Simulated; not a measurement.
# WS2 (Tungstenite): converging the high-frequency dielectric constant, part 2 of 2

Aim: ε∞ of WS2 (Tungstenite) over meshes, functionals and two methods.

Linear response on several functionals, plane waves, PAW.

So far. Step 2 (Perturbation theory, PBE, 6×6×2): One over ε∞ averages 0.10, well under the quarter of exact exchange in PBE0, which by this rule of thumb may open the gap too far.

In doubt: masses and optical values from hybrid runs of this build are listed as unsure (step 12), which bears on optical spectra.

### 8. Sum over states, PBE, 6×6×2

This step: independent-particle optics on PBE, plane waves, PAW.

The input, input.yaml:

```yaml
crystal:
  lattice:
    - [3.1532, 0.0, 0.0]
    - [-1.5766, 2.7307513032, 0.0]
    - [0.0, 0.0, 12.323]
  atoms:
    - { symbol: W, position: [0.3333333333, 0.6666666667, 0.25] }
    - { symbol: W, position: [0.6666666667, 0.3333333333, 0.75] }
    - { symbol: S, position: [0.3333333333, 0.6666666667, 0.6225] }
    - { symbol: S, position: [0.6666666667, 0.3333333333, 0.1225] }
    - { symbol: S, position: [0.3333333333, 0.6666666667, 0.8775] }
    - { symbol: S, position: [0.6666666667, 0.3333333333, 0.3775] }
kpoints:
  mp_grid: { grid: [6, 6, 2] }
hamiltonian:
  xc: pbe
scf:
  occupations: { method: fixed }
  n_extra_bands: 72
output:
  optics: { e_range: [0, 30], de: 0.1, sigma: 0.2 }
```

The run is started by

```console
> dft run input.yaml --threads 2 --pin off --max-ram 92160MiB --backend cuda --events-out ev --progress --plain --runs-dir out --devices 1 --max-vram 13GiB  # rebuilt from the run's record
```

Numbers of over 12 decimals in the logs are rounded to 6 here.

The program printed:

```text
[...]
GPUs: using 1 of 1 available (devices: 1).
[...]
GPU FFT provider: cuFFT
GPU libraries: cuBLAS 13.8.2, cuFFT 12.4.0, cuSOLVER 12.3.4
Crystal: 6 atoms, lattice volume = 106.108 Å³
Basis set: ecut = 420 eV, 2057 PW (Γ)
Bands: 98, of which v1, the nominal top of the filled ones, is band 26 counted from 1 (25 counted from 0)
Symmetry: 24 space group operations
[...]
k-points: 14 of 72
[...]
GPU buffer pool allocated for 51840 grid points (all kernels)
[...]
SCF iter   1: F=—  HF=-24382.730868 eV  |F-HF|=—  |Δ(HF+E_count)|=         —  Δρ=5.18e-3  dr2=1.24e-2  ethr=1.77e-3  ⟨swp⟩=4.6  Hψ=4965  notcnv=0  defer=955
[...]
SCF iter   9: F=-24382.740073 eV  HF=-24382.740073 eV  |F-HF|=1.46e-11  |Δ(HF+E_count)|=  6.55e-11  Δρ=3.13e-8  dr2=2.14e-12  ethr=1.00e-12  ⟨swp⟩=13.6  Hψ=10658  notcnv=0
SCF 1 converged in 9 iterations: F = -24382.740073 eV  dr2 = 2.14e-12
[...]
Optics k sum: 0 of 14 k-points
Optics k sum: 1 of 14 k-points
[...]
Optics k sum: 14 of 14 k-points
[...]
SCF converged after 9 iterations
Free energy (F): -24382.740073 eV
[...]
Internal energy: -24382.740073 eV  (E = F + TS)
E sigma→0 (E₀):  -24382.740073 eV
Fermi energy:    11.772313 eV
[...]
--- Band table (eV; the first three rows and the last of 14) ---
  k-point 0: bands = [... 22 lower, 9.5824, 10.2596, 10.5462, 11.7723, 14.0830, 14.0830, 14.0935, 14.0935, ... 68 higher]
  k-point 1: bands = [... 22 lower, 9.5556, 9.5556, 11.4543, 11.4543, 14.0757, 14.0757, 14.0757, 14.0757, ... 68 higher]
  k-point 2: bands = [... 22 lower, 9.4495, 10.3109, 10.5108, 10.9318, 13.3421, 13.7796, 13.9390, 14.0158, ... 68 higher]
  k-point 13: bands = [... 22 lower, 8.6637, 8.6637, 11.1203, 11.1203, 13.0734, 13.0734, 14.3556, 14.3556, ... 68 higher]
```

It took 17 s on 1 × NVIDIA H100 80GB HBM3 (shared by 6 runs) with 2 threads of AMD EPYC 7R13 (Zen 3), shared host; peak memory 1.4 GiB.

Numbers from this step:

```yaml
eps_infinity_without_local_fields_xx_yy_zz: 14.54, 14.54, 9.330
electrons_in_the_f_sum_xx_yy_zz: 45.35, 45.35, 45.52
bands_in_the_explicit_sum_the_static_value_is_completed_to_all_bands: 98
```

The sum gives ε∞ = 14.54 and 9.33 without local fields.

The ε₂ has structure finer than the step of the table below, so its rows give means over 1 eV, whole bins alone (the curve runs from 0 to 30 eV). Peaks (eV: height): xx=yy 2.8: 22.5, 4.6: 16.9; zz 6.1: 20.6, 8.8: 12.8.

Independent particles, no local fields, Gaussian width 0.2 eV. The ε₂ by photon energy; means over each step:

```csv
photon energy (eV),xx=yy,zz
1,0.00112,0
2,5.10,0.114
3,19.5,4.15
4,14.2,4.84
5,13.9,10.5
6,10.5,17.0
7,7.51,7.91
8,4.93,7.78
9,4.36,11.3
10,4.46,7.44
11,4.68,4.50
12,3.50,3.08
13,2.76,1.89
14,2.24,1.89
15,1.56,1.76
16,1.27,1.04
17,0.855,0.576
18,0.612,0.431
19,0.413,0.346
20,0.283,0.294
21,0.217,0.193
22,0.181,0.176
23,0.165,0.156
24,0.185,0.128
25,0.144,0.161
26,0.116,0.155
27,0.109,0.126
28,0.128,0.132
29,0.105,0.116
```

### 9. Sum over states, PBE, 12×12×2

Edit input.yaml of step 8 so:

```diff
@@ -13,3 +13,3 @@
 kpoints:
-  mp_grid: { grid: [6, 6, 2] }
+  mp_grid: { grid: [12, 12, 2] }
 hamiltonian:
```

The program printed:

```text
[...]
GPUs: using 1 of 1 available (devices: 1).
[...]
GPU FFT provider: cuFFT
GPU libraries: cuBLAS 13.8.2, cuFFT 12.4.0, cuSOLVER 12.3.4
Crystal: 6 atoms, lattice volume = 106.108 Å³
Basis set: ecut = 420 eV, 2057 PW (Γ)
Bands: 98, of which v1, the nominal top of the filled ones, is band 26 counted from 1 (25 counted from 0)
Symmetry: 24 space group operations
[...]
k-points: 38 of 288
[...]
--- Band table (eV; the first three rows and the last of 38) ---
  k-point 0: bands = [... 22 lower, 9.5825, 10.2600, 10.5466, 11.7728, 14.0829, 14.0829, 14.0934, 14.0934, ... 68 higher]
  k-point 1: bands = [... 22 lower, 9.5558, 9.5558, 11.4547, 11.4547, 14.0755, 14.0755, 14.0755, 14.0755, ... 68 higher]
  k-point 2: bands = [... 22 lower, 9.5849, 10.4290, 10.5610, 11.5473, 13.9544, 13.9825, 14.0175, 14.0423, ... 68 higher]
  k-point 37: bands = [... 22 lower, 8.6639, 8.6639, 11.1186, 11.1186, 13.0732, 13.0732, 14.3554, 14.3554, ... 68 higher]
[key lines of the parts left out:]
SCF converged after 9 iterations
Free energy (F): -24382.743598 eV
Fermi energy:    11.772806 eV
```

Wall time 35 s (1 × NVIDIA H100 80GB HBM3 (shared by 6 runs) with 2 threads); peak memory 1.9 GiB.

This step gave:

| Property | Result |
| --- | --- |
| ε∞ without local fields (xx, yy, zz) | 14.54, 14.54, 9.331 |
| electrons in the f-sum (xx, yy, zz) | 45.34, 45.34, 45.51 |
| bands in the explicit sum (the static value is completed to all bands) | 98 |

The sum gives ε∞ = 14.54 and 9.33 without local fields.

The ε₂ has structure finer than the step of the table below, so its rows give means over 1 eV, whole bins alone (the curve runs from 0 to 30 eV). Peaks (eV: height): xx=yy 2.8: 22.5, 4.6: 16.9; zz 6.1: 20.6, 8.8: 12.8.

Independent particles, no local fields, Gaussian width 0.2 eV. ε₂ against photon energy; means over each step:

```csv
photon energy (eV),xx=yy,zz
1,0.00107,0
2,5.10,0.115
3,19.5,4.15
4,14.2,4.85
5,13.9,10.5
6,10.5,17.0
7,7.51,7.90
8,4.93,7.78
9,4.36,11.3
10,4.46,7.44
11,4.68,4.50
12,3.50,3.08
13,2.76,1.89
14,2.24,1.89
15,1.56,1.76
16,1.27,1.04
17,0.855,0.577
18,0.612,0.432
19,0.413,0.346
20,0.284,0.293
21,0.217,0.193
22,0.181,0.176
23,0.165,0.155
24,0.185,0.128
25,0.144,0.161
26,0.116,0.155
27,0.109,0.126
28,0.128,0.132
29,0.105,0.116
```

### 10. Sum over states, PBE, 12×12×4

Edit input.yaml of step 9 so:

```diff
@@ -13,3 +13,3 @@
 kpoints:
-  mp_grid: { grid: [12, 12, 2] }
+  mp_grid: { grid: [12, 12, 4] }
 hamiltonian:
```

The program printed:

```text
[...]
GPUs: using 1 of 1 available (devices: 1).
[...]
GPU FFT provider: cuFFT
GPU libraries: cuBLAS 13.8.2, cuFFT 12.4.0, cuSOLVER 12.3.4
Crystal: 6 atoms, lattice volume = 106.108 Å³
Basis set: ecut = 420 eV, 2057 PW (Γ)
Bands: 98, of which v1, the nominal top of the filled ones, is band 26 counted from 1 (25 counted from 0)
Symmetry: 24 space group operations
[...]
k-points: 57 of 576
[...]
--- Band table (eV; the first three rows and the last of 57) ---
  k-point 0: bands = [... 22 lower, 9.5825, 10.2600, 10.5466, 11.7728, 14.0829, 14.0829, 14.0934, 14.0934, ... 68 higher]
  k-point 1: bands = [... 22 lower, 9.5747, 9.6448, 11.0311, 11.6961, 14.0799, 14.0799, 14.0802, 14.0802, ... 68 higher]
  k-point 2: bands = [... 22 lower, 9.5557, 9.5557, 11.4547, 11.4547, 14.0755, 14.0755, 14.0755, 14.0755, ... 68 higher]
  k-point 56: bands = [... 22 lower, 8.6638, 8.6638, 11.1186, 11.1186, 13.0732, 13.0732, 14.3554, 14.3554, ... 68 higher]
[key lines of the parts left out:]
SCF converged after 9 iterations
Free energy (F): -24382.743761 eV
Fermi energy:    11.772774 eV
```

The job ended after 44 s (1 × NVIDIA H100 80GB HBM3 (shared by 6 runs) with 2 threads; peak memory 2.3 GiB).

This step gave:

* ε∞ without local fields (xx, yy, zz): 14.54, 14.54, 9.331
* electrons in the f-sum (xx, yy, zz): 45.34, 45.34, 45.51
* bands in the explicit sum (the static value is completed to all bands): 98

The sum gives ε∞ = 14.54 and 9.33 without local fields.

### 11. A faulty input

This step: dielectric response by perturbation theory, PBE, plane waves, PAW.

Edit input.yaml of step 10 so:

```diff
@@ -13,3 +13,3 @@
 kpoints:
-  mp_grid: { grid: [12, 12, 4] }
+  mp_grid: { grid: [1, 1, 1] }
 hamiltonian:
@@ -18,4 +18,3 @@
   occupations: { method: fixed }
-  n_extra_bands: 72
-output:
-  optics: { e_range: [0, 30], de: 0.1, sigma: 0.2 }
+dielectric:
+  field_mesh: kpoints
```

The program printed:

```text
GPUs: using 1 of 1 available (devices: 1).
[...]
GPU FFT provider: cuFFT
GPU libraries: cuBLAS 13.8.2, cuFFT 12.4.0, cuSOLVER 12.3.4
Crystal: 6 atoms, lattice volume = 106.108 Å³
Basis set: ecut = 420 eV, 2057 PW (Γ), exchange–correlation on 48×48×180 points (8 copies of the dense FFT grid, shifted against one another)
Bands: 32, of which v1, the nominal top of the filled ones, is band 26 counted from 1 (25 counted from 0)
Symmetry: 24 space group operations
k-points: 1
[...]
GPU buffer pool allocated for 51840 grid points (all kernels)
[...]
SCF iter   1: F=—  HF=-24368.028731 eV  |F-HF|=—  |Δ(HF+E_count)|=         —  Δρ=1.02e-1  dr2=2.86e1  ethr=1.77e-3  ⟨swp⟩=5.0  Hψ=130  notcnv=0
[...]
SCF iter  11: F=-24364.462336 eV  HF=-24364.462336 eV  |F-HF|=7.28e-11  |Δ(HF+E_count)|=  6.51e-10  Δρ=2.47e-7  dr2=8.02e-11  ethr=1.00e-12  ⟨swp⟩=6.0  Hψ=110  notcnv=0
SCF 1 converged in 11 iterations: F = -24364.462336 eV  dr2 = 8.02e-11
[...]
SCF converged after 11 iterations
Free energy (F): -24364.462336 eV
[...]
Internal energy: -24364.462336 eV  (E = F + TS)
E sigma→0 (E₀):  -24364.462336 eV
Fermi energy:    12.609831 eV
[...]
--- Band table (eV) ---
  k-point 0: bands = [... 22 lower, 10.1586, 10.5312, 11.4188, 12.6098, 14.5748, 14.5748, 14.6937, 14.6937, ... 2 higher]
[...]
ε∞ (high-frequency dielectric tensor):
        4.177839     0.000000    -0.000000
        0.000000     4.177839     0.000000
       -0.000000    -0.000000     5.314459
  Born effective charges Z* (e; rows j = field, columns β = displacement):
    site 0:
         1.20274    0.00000    0.00000
        -0.00000    1.20274    0.00000
         0.00000    0.00000   -1.45212
    site 1:
         1.20274    0.00000    0.00000
        -0.00000    1.20274    0.00000
[...]
site 2:
[...]
site 3:
[...]
site 4:
[...]
-0.00000    0.00000    0.72606
    site 5:
        -0.60137   -0.00000   -0.00000
         0.00000   -0.60137   -0.00000
        -0.00000   -0.00000    0.72606
  Z* charge neutrality: 2.727e-6 e pre-enforcement
[...]
```

Elapsed: 3.4 s, on 1 × NVIDIA H100 80GB HBM3 (shared by 6 runs) with 2 threads; peak memory 0.99 GiB.

The run ended normally, though the input holds a fault or crude settings.

The fault: perturbation theory at the zone centre alone. One point can't sample the zone of a small cell, so density and response are both far off.

### 12. Sum over states, HSE06, 6×6×2

The independent-particle spectrum shows where the oscillator strength lies, before excitons and local fields.

This step: independent-particle optics on HSE06, plane waves, PAW.

Edit input.yaml of step 11 so:

```diff
@@ -13,8 +13,9 @@
 kpoints:
-  mp_grid: { grid: [1, 1, 1] }
+  mp_grid: { grid: [6, 6, 2] }
 hamiltonian:
-  xc: pbe
+  xc: hse06
 scf:
   occupations: { method: fixed }
-dielectric:
-  field_mesh: kpoints
+  n_extra_bands: 39
+output:
+  optics: { e_range: [0, 30], de: 0.1, sigma: 0.2 }
```

The program printed:

```text
[...]
GPUs: using 1 of 1 available (devices: 1).
[...]
davidson cushion auto → on  (no smearing: the cushion is to keep the highest requested band from converging to the state above it; pin scf.eigensolver.cushion to override)
[...]
GPU FFT provider: cuFFT
GPU libraries: cuBLAS 13.8.2, cuFFT 12.4.0, cuSOLVER 12.3.4
Crystal: 6 atoms, lattice volume = 106.108 Å³
Basis set: ecut = 420 eV, 2057 PW (Γ)
[...]
Fermi energy:    11.446470 eV
[...]
--- Band table (eV; the first three rows and the last of 14) ---
  k-point 0: bands = [... 22 lower, 9.0040, 9.6272, 10.1106, 11.4465, 14.4546, 14.4546, 14.4593, 14.4593, ... 35 higher]
  k-point 1: bands = [... 22 lower, 8.9730, 8.9730, 11.0778, 11.0778, 14.4405, 14.4405, 14.4405, 14.4405, ... 35 higher]
  k-point 2: bands = [... 22 lower, 8.7855, 9.6873, 10.0426, 10.5167, 13.6049, 14.0641, 14.3119, 14.3216, ... 35 higher]
  k-point 13: bands = [... 22 lower, 7.8677, 7.8677, 10.7592, 10.7592, 13.2162, 13.2162, 14.7602, 14.7602, ... 35 higher]
[key lines of the parts left out:]
Free energy (F): -24386.849043 eV
```

Run time: 32 s. Hardware: 1 × NVIDIA H100 80GB HBM3 (shared by 6 runs) with 2 threads; peak memory 1.5 GiB.

This step gave:

| Quantity | Value |
| --- | --- |
| ε∞ without local fields (xx, yy, zz) | 12.07, 12.07, 7.662 |
| electrons in the f-sum (xx, yy, zz) | 47.73, 47.73, 47.97 |
| bands in the explicit sum (the static value is completed to all bands) | 65 |

The sum gives ε∞ = 12.07 and 7.66 without local fields.

### 13. The values together

Times are wall times on 1 × NVIDIA H100 80GB HBM3 (shared by 6 runs) with 2 threads of AMD EPYC 7R13 (Zen 3), shared host, good to a factor of about two.

```csv
run,"ε∞, low",middle,high,mean,time
"perturbation theory, PBE, 6×6×2",6.16,13.49,13.49,11.04,11 s
"perturbation theory, PBE, 12×12×2",6.14,13.83,13.83,11.27,28 s
"perturbation theory, PBE, 12×12×4",6.16,13.83,13.83,11.28,49 s
"perturbation theory, LDA, 9×9×2 (response on 200 points)",6.44,14.04,14.04,11.51,29 s
"perturbation theory, r2SCAN, 9×9×2 (response on 200 points)",5.85,13.39,13.39,10.87,48 s
"perturbation theory, PBE, 9×9×2 (response on 200 points)",6.15,13.85,13.85,11.29,23 s
"sum over states, PBE, 6×6×2",9.33,14.54,14.54,12.80,17 s
"sum over states, PBE, 12×12×2",9.33,14.54,14.54,12.80,35 s
"sum over states, PBE, 12×12×4",9.33,14.54,14.54,12.80,44 s
"perturbation theory, PBE, 1×1×1 (perturbation theory at the zone centre alone)",4.18,4.18,5.31,4.56,3.4 s
"sum over states, HSE06, 6×6×2",7.66,12.07,12.07,10.60,32 s
```

### 14. Outcome

```json
{
 "perturbation theory, PBE, 12×12×4": "6.16, 13.83, 13.83",
 "sum over states, PBE, 12×12×4": "9.33, 14.54, 14.54",
 "perturbation theory, LDA, 9×9×2 (response on 200 points)": "6.44, 14.04, 14.04",
 "perturbation theory, r2SCAN, 9×9×2 (response on 200 points)": "5.85, 13.39, 13.39",
 "perturbation theory, PBE, 9×9×2 (response on 200 points)": "6.15, 13.85, 13.85",
 "sum over states, HSE06, 6×6×2": "7.66, 12.07, 12.07"
}
```

By perturbation theory the mean goes from 11.04 on 6×6×2 to 11.28 on 12×12×4; the last step moves it by 0.1 %. By sum over states the mean goes from 12.80 on 6×6×2 to 12.80 on 12×12×4; the last step moves it by 0.0 %. The program integrates within each cell of the mesh, so this is no plain sum over the typed points. On 9×9×2 the functionals give 11.51 (LDA), 10.87 (r2SCAN) and 11.29 (PBE). The sum over HSE06 states gives 10.60; its wider gap lowers the response. Faulty inputs that left ε∞ within 3 % of the sound run are not shown: four empty bands in the optics, optics on a mesh far too coarse and cutoff far too low. Perturbation theory holds local fields and the xc kernel, the sum over states neither; ions are clamped in both.

[Paths, hosts, dates, memory and timing lines, banners, echoed tables and standing remarks are left out of the program output.]

[Logs are printed without paths, hosts, clocks, repeated set-up lines and the standing remarks that a program may print on its own settings, such as how far it seeks lower states.]

[Runs of the session that timed out or met a known fault of the program may be left out.]

[Cells called generated may have been cut or substituted from an entry of the Crystallography Open Database or the Materials Project.]

[Hosts, paths, dates, database ids (printed as entryN), source tags and the programs' standing remarks are cut or masked in the printed files.]
